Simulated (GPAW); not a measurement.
Computed results, one entry a study.

## Dielectric function and optical constants of PbF2 (Fluorocronite)

The structure is cubic, space group Fm-3m (No. 225). Conventional cell: a = 5.927 Å, b = 5.927 Å, c = 5.927 Å, α = 90.00°, β = 90.00°, γ = 90.00°. Nearest to Pb lie 8 F at 2.57 Å. Nearest to F lie 4 Pb at 2.57 Å. Farther neighbours and most contacts between anions are not listed.

```
Pb F
1.0
     0.00000    2.96366    2.96366
     2.96366    0.00000    2.96366
     2.96366    2.96366    0.00000
Pb F
1 2
Direct
  0.00000 0.00000 0.00000
  0.75000 0.75000 0.75000
  0.25000 0.25000 0.25000
```

```
method                                                                                           : DFT, PBE, plane-wave PAW (GPAW data sets), scalar-relativistic, RPA, optical limit (and 2 further levels or steps)
program                                                                                          : GPAW 26.7.0
settings of one run                                                                              : response mesh 9×9×9, line width 0.15 eV, local field cutoff 50 eV, cutoff 500 eV, RPA kernel
cost                                                                                             : 3 runs, 1.7 min in all on 1 thread of Arm Neoverse V1, shared host (the runs of this entry)
notes                                                                                            : The database entry behind the starting cell differs from later determinations by our own check (0.1 to 0.3 % short, probably kX units). In this version of GPAW the matrix elements of the optical limit are incomplete, which can lower ε − 1 by up to a tenth where first-row anions or d states rule, and shift it by more in d metals. Excitons and phonon-assisted transitions are missing; PBE gaps are as a rule too small, which pulls the onset down and ε∞ up, while the missing spin-orbit coupling works the other way with such heavy atoms. Distinct maxima of Im ε, read by a parabola through the highest points, lie at 5.66 eV (3.7), 6.92 eV (4.4), 8.03 eV (5.7) and 9.46 eV (3.7).
electronic dielectric constant ε∞, mean over x, y and z (by symmetry where fewer were run) (RPA) : 3.17
main peak of Im epsilon, first axis                                                              : 8.03 eV
```

At this level (PBE, RPA) PbF2 has ε∞ = 3.17 and n = 1.79 at 1550 nm, and Im ε peaks at 8.0 eV. On the mesh the gap is 4.38 eV and the least direct gap 4.56 eV, so on this mesh the band edges lie at different points.

[Machine, clock and banner lines and Python warnings are left out of the logs.]

[Logs are printed without paths, hosts, clocks, repeated set-up lines and the standing remarks that a program may print on its own settings, such as how far it seeks lower states.]

[Hosts, paths, dates, database ids (printed as entryN), source tags and the programs' standing remarks are cut or masked in the printed files.]
